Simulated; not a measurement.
# Charge state −1 of V_Al in AlN (F-43m), part 2 of 2

Aim: the structure, spin and electronic states of V_Al in AlN (F-43m) with charge −1. The model is a cell of 54 host atoms with 1 Al taken out.

Plane-wave PAW DFT, r2SCAN; relaxation and single points of a defect supercell at fixed charge in a uniform background.

So far. Step 2 (Geometry, r2SCAN): After 80 cycles the residual stands at 8.0e-5, still falling. The cap of 80 cycles in the input ended the loop.

**4. Levels and charges at this geometry**

Level of this step: plane-wave PAW DFT, r2SCAN; single point of a charged defect supercell on the structure relaxed with r2SCAN; PAW set soft_1.

The relaxed structure is kept and the sampling changed to a 2×2×2 shifted mesh. This run also reports how far each state near the gap is spread.

The sampling is now a 2×2×2 shifted mesh.

The input, qm1.point/input.yaml:

```yaml
crystal:
  checkpoint: "../qm1.relax_smeared.run"
  host: checkpoint
total_charge: -1
basis:
  ecutwfc: 500
  xc_grid: 2
hamiltonian:
  xc: r2scan
  pseudopotentials: { kind: paw, paw: { folder: soft_1 } }
kpoints:
  mp_grid: { grid: [2, 2, 2], shift: [0.5, 0.5, 0.5] }
scf:
  occupations: { method: fermi_dirac, width: 0.01 }
  max_iter: 80
output:
  forces: true
  eigenvalues: true
  charged_corrections:
    epsilon: 4.64
    static_epsilon: 8.51
    defect_position: [0.333333, 0.666667, 0.666667]
  eigenstates: { localisation: true }
  populations: true
  band_densities: [{ bands: [v1, v1] }, { bands: [c1, c1] }]
  write_density: true
  write_potential: true
  volumetric_format: npy
checkpoint:
  read: "../qm1.relax_smeared.run"
  write: "../qm1.point.run"
  compress: false
  write_wavefunctions: false
  write_every: 100000
```

The run is started by

```
$ dft run input.yaml --threads 8 --pin off --max-ram 15073MiB --backend cpu --events-out ev --progress --plain --runs-dir out
```

Numbers of over 12 decimals in the logs are rounded to 6 here.

What it wrote:

```text
[...]
crystal.checkpoint: the structure is that of <dir>, a `relax` run, at its step 12: its result, under r2scan at a charge of -1 e; 53 atoms read, 0 with a starting moment; crystal.structure_sha256 for this input is
[...]
Crystal: 53 atoms, lattice volume = 588.824 Å³
Basis set: ecut = 500 eV, 15065 PW (Γ), exchange–correlation on 144×144×144 points (8 copies of the dense FFT grid, shifted against one another)
Bands: 160, of which v1, the nominal top of the filled ones, is band 107 counted from 1 (106 counted from 0)
Symmetry: 1 space group operations
[...]
k-points: 4 of 8 (time reversal used)
[...]
Stability of the state it starts from, as read at its close in the unpolarized treatment: not read negative (Ritz values of 1 − χ₀K, real part plus size of imaginary part, from 1.0 to 1.1, by its mixing steps under no symmetry)
[...]
SCF iter  17: F=-24509.698392 eV  HF=-24509.698392 eV  |F-HF|=6.35e-8  |Δ(HF+E_count)|=  5.64e-10  Δρ=3.34e-6  dr2=8.41e-8  dr2_τ=2.40e-9  ethr=4.67e-11  ⟨swp⟩=19.8  Hψ=5697  notcnv=0
SCF 1 converged in 17 iterations: F = -24509.698392 eV  dr2 = 8.41e-8
[...]
SCF converged after 17 iterations
Free energy (F): -24509.698392 eV
[...]
Internal energy: -24509.678365 eV  (E = F + TS)
E sigma→0 (E₀):  -24509.688379 eV
Entropy (-TS):   -0.020026 eV (-0.378 meV/atom)
Fermi energy:    6.935297 eV
[...]
--- Forces (eV/Å), atoms counted from 1 ---
  atom   1  Al     0.05354202     0.03647089     0.02949855
  atom   2  N     -0.05091177    -0.04688330    -0.03898515
  [... 10 atoms left out ...]
  atom  13  Al     0.03288648    -0.04385929    -0.00818968
  [... 4 atoms left out ...]
  atom  18  N     -0.09518725    -0.06498919     0.01190567
  [... 4 atoms left out ...]
  atom  23  Al     0.06860794    -0.13461692     0.10066063
  [... 1 atom left out ...]
  atom  25  Al    -0.03694698     0.03451127    -0.00501437
  [... 4 atoms left out ...]
  atom  30  N     -0.02661547    -0.08285836     0.07744372
  atom  31  Al     0.14447730     0.15018446    -0.11419261
  [... 2 atoms left out ...]
  atom  34  N      0.15052160     0.17694490    -0.05038138
  atom  35  N     -0.17025931    -0.11845683     0.02875132
  [... 10 atoms left out ...]
  atom  46  Al     0.02951715    -0.01769559    -0.02128702
  [... 5 atoms left out ...]
  atom  52  Al    -0.14754781     0.04567797     0.07350349
  [... 1 atom left out ...]
  max |Σ_I F_I| component: 1.39e-2 eV/Å
--- Charged-cell corrections in eV (Makov–Payne, q = -1.000 e, ε = 4.640 of the electrons, 8.510 with the ions) ---
[...]
E_corr1          = +0.534706  (monopole, q²α_M/2εL)
  F Makov-Payne    = n/a  (the rows are of the electrons' constant alone; dft place-levels tells what screens the charge)
[...]
--- Band table (eV) ---
[...]
[... further k-points left out ...]
--- Löwdin populations: 53 sites ---
  site symbol       q [e]
     0     Al      1.9138
     1      N      6.0357
  [... 10 atoms left out ...]
    12     Al      1.9113
  [... 4 atoms left out ...]
    17      N      5.9212
  [... 4 atoms left out ...]
    22     Al      1.9095
  [... 1 atom left out ...]
    24     Al      1.9105
  [... 4 atoms left out ...]
    29      N      5.9206
    30     Al      1.9105
  [... 2 atoms left out ...]
    33      N      5.9157
    34      N      5.9603
  [... 10 atoms left out ...]
    45     Al      1.9111
  [... 5 atoms left out ...]
    51     Al      1.9092
  [... 1 atom left out ...]
  spilling = 0.008171 (of n_electrons = 214.000000)
--- Band densities, each state counted as filled ---
  window                                       electrons  max residual (eV)  cut levels
  bands: [v1, v1]                               2.000000             3.7e-8           0
  bands: [c1, c1]                               2.000000             3.5e-8           0
```

Elapsed: 39 s, on 8 threads of AMD EPYC 7R43, shared host; peak memory 2.6 GiB; 4.8 min of CPU time.

Under r2SCAN at a 2×2×2 shifted mesh the largest force component on this structure is 0.18 eV/Å, so it isn't at rest in these settings.

From eigenstates.tsv, first k-point; energies on the run's zero. The participation number counts the atoms that a state is spread over, of 53; bands count from 0.

```csv
spin,band,energy (eV),occupation,participation,largest share on,share
both,100,5.562,2.00,20.4,N20,0.09
both,101,5.580,2.00,26.0,N35,0.08
both,102,5.586,2.00,25.8,N32,0.08
both,103,5.713,2.00,29.6,N35,0.07
both,104,5.718,2.00,30.1,N35,0.07
both,105,6.774,2.00,3.1,N35,0.55
both,106,6.958,0.18,3.9,N30,0.36
both,107,6.959,0.17,4.0,N34,0.46
both,108,10.860,0.00,48.9,N10,0.04
both,109,11.001,0.00,46.2,Al7,0.03
both,110,11.064,0.00,47.1,Al11,0.03
```

Valence electrons by atom (Löwdin), nearest atoms first, with the excess over far atoms of the same element, which can also hold differences between inequivalent host sites (the log counts sites from 0):

```csv
atom,distance from the centre (Å),electrons,excess
N18,2.16,5.921,-0.110
N30,2.16,5.921,-0.110
N35,2.17,5.960,-0.071
N34,2.21,5.916,-0.115
Al25,3.12,1.910,-0.003
Al31,3.12,1.910,-0.003
Al13,3.12,1.911,-0.002
Al52,3.12,1.909,-0.004
```

Valence density in the ac plane at fractional y = 0.667, through the centre, with atoms of Al within 0.45 Å of it. It is the smooth field of the valence electrons, not physical close to the nuclei.

Ten even steps from '0' (0.0 e/Å³) to '9' (1.2 e/Å³), each cell a mean:
```
00011110000111110000111110
11100000111110001111100011
33210000123321001233210001
35521000024652101246521001
36742000013775211248963111
25652000001466311137985211
12332000000124310014565310
00111000000001110001232210
00000000000000000000111110
11100000000000000111100001
23310000000000000233210001
25642000011110000246521001
26984210123431101248963101
24897410124664210137985211
12466420013676310024565310
00223220001344320001232210
00011110000122210000111110
11110000111110001111100001
23321000123210001133210001
35642100135531000246521001
26985210137973101248963101
24897411135996310137985211
02465420013565310024565310
00222210001223210001232210
```
Columns run along a (9.4 Å), rows up along c (9.4 Å). Atoms in or near the plane, at fractional coordinates: Al at (0.00, 0.00), Al at (0.00, 0.33), Al at (0.00, 0.67), Al at (0.33, 0.00), Al at (0.33, 0.33), Al at (0.67, 0.00), Al at (0.67, 0.33), Al at (0.66, 0.67).

Electrostatic potential energy in the ac plane at fractional y = 0.667, through the centre, with atoms of Al within 0.45 Å of it. With pseudopotentials it is smooth inside the atoms' cores, unlike the true potential.

Ten even steps from '_' (-8 eV) to '@' (14 eV), each cell a mean:
```
@@**__--####==__**@@--__++##**::..##%%..::**##++..--
....__--**##**--__....__++####**::__..__::**####++..
==::--++##%%%%##++--::==**######**==::::==**######**
##****##%%%%%%%%%%##******##########**++**##########
**++==##%%@@@@@@@@@@%%++==****++++****--::++****++++
::++++**%%@@@@@@@@@@@@##++**==____..==++..--++--____
--..++##%%@@@@@@@@@@@@@@%%##--..++==__==++++++....++
@@--..**%%@@@@@@@@@@@@@@@@%%==..##@@**__++##**--..%%
%%**__==##%%@@@@@@@@@@@@@@%%**::..####__::**##++..--
__..__--**%%@@@@@@@@@@@@@@%%%%**::__..__::**####++..
==::--++####%%@@@@@@@@@@@@%%%%##**++----++**######**
##**++**########%%@@@@@@@@%%########**++**##########
****::--****++++**##%%##%%##**++++****--..++**++==++
::++--..==++..__..==**++++**==____..====..--++::____
::..++++**==__--==..::++++**--__====__--++**++....++
@@--..**##**..==@@%%..--**##==..##@@**__++##**::..@@
%%++__==####==__**@@--..**##**::::##%%..::**##++..--
______--**##**--__..____++####**::__..__::**####++..
==::--++######**++--::==**######**++--::==**######**
##**++**############****############**++**##########
****::::****++++**##++..==##**++++**##--::++##++++++
::++--..==++..__..--++::..++==____..==++..--++--____
::..++****++__::==..::++++**--__----__==****++::..++
@@==..**##**..==@@%%..--####==__**@@**__++##**--..%%
```
Columns run along a (9.4 Å; values clipped at the 3rd and 97th percentile), rows up along c (9.4 Å). Atoms in or near the plane, at fractional coordinates: Al at (0.00, 0.00), Al at (0.00, 0.33), Al at (0.00, 0.67), Al at (0.33, 0.00), Al at (0.33, 0.33), Al at (0.67, 0.00), Al at (0.67, 0.33), Al at (0.66, 0.67).

From the caveats of place-levels on the r2SCAN run of this state at a 2×2×2 shifted mesh, each cut to its opening words:

- charge −1: its alignment with the host at atomic sites is doubtful: the mean over the far sites moves by +0.1274 eV from their farther parts to their nearer, more than [...]

**5. Summary of results**

| Property | Result |
| --- | --- |
| charge | −1 |
| total moment | none, the run has no spin polarisation |
| energy over the lowest state of this charge, uncorrected | 0.57 eV |
| energy gained in the first finished relaxation of this state as set up | 2.40 eV, from the randomly displaced start |
| largest displacement from the ideal sites | 0.29 Å |
| atoms nearest to the centre | N 2.16, N 2.16, N 2.17, N 2.21, Al 3.12, Al 3.12, Al 3.12, Al 3.12, Al 3.13, Al 3.13, Al 3.13, Al 3.13, Al 3.13, Al 3.14 Å |
| correction by place-levels, image charge and alignment (r2SCAN) | 0.65 eV |
| states at the filling edge | filled in part |

What this shows: At charge −1 the cell relaxes by 2.40 eV from its start (a figure that depends in part on that start) in its first finished relaxation; after the last one (r2SCAN) atoms stand up to 0.29 Å from the ideal sites. place-levels (r2SCAN) holds charge −1 at 2 μB (lowest) and 0 μB (0.59 eV over the lowest), and puts (0/−1) at 1.69 eV and (−1/−2) at 2.38 eV above the valence top, with a gap of 3.88 eV. Another run of this charge, with another spin or start, lies 0.57 eV lower under r2SCAN at a 2×2×2 shifted mesh, so this is not the ground state. The energy fell by 2.397 eV from the randomly displaced start; against the sites as typed, N34 ends farthest off, by 0.29 Å, once the mean shift is taken out. Under r2SCAN at a 2×2×2 shifted mesh, some levels at the filling edge are filled in part, under a smearing of 0.01 eV. Fixed occupations did not converge here, and a width of 0.01 eV did. Limits: r2SCAN makes the gap too small and tends to spread out bound carriers; force components of up to 0.18 eV/Å remain in a run at the final settings.

[Logs are printed without paths, hosts, clocks, repeated set-up lines and the standing remarks that a program may print on its own settings, such as how far it seeks lower states.]

[Hosts, paths, dates, database ids (printed as entryN), source tags and the programs' standing remarks are cut or masked in the printed files.]

[A defect's name tells the site on which it was built; relaxed atoms can leave that site.]

[For some hosts the program warned that the k-mesh of the response run may be too coarse for force constants and the static dielectric constant; such warnings are not shown here.]
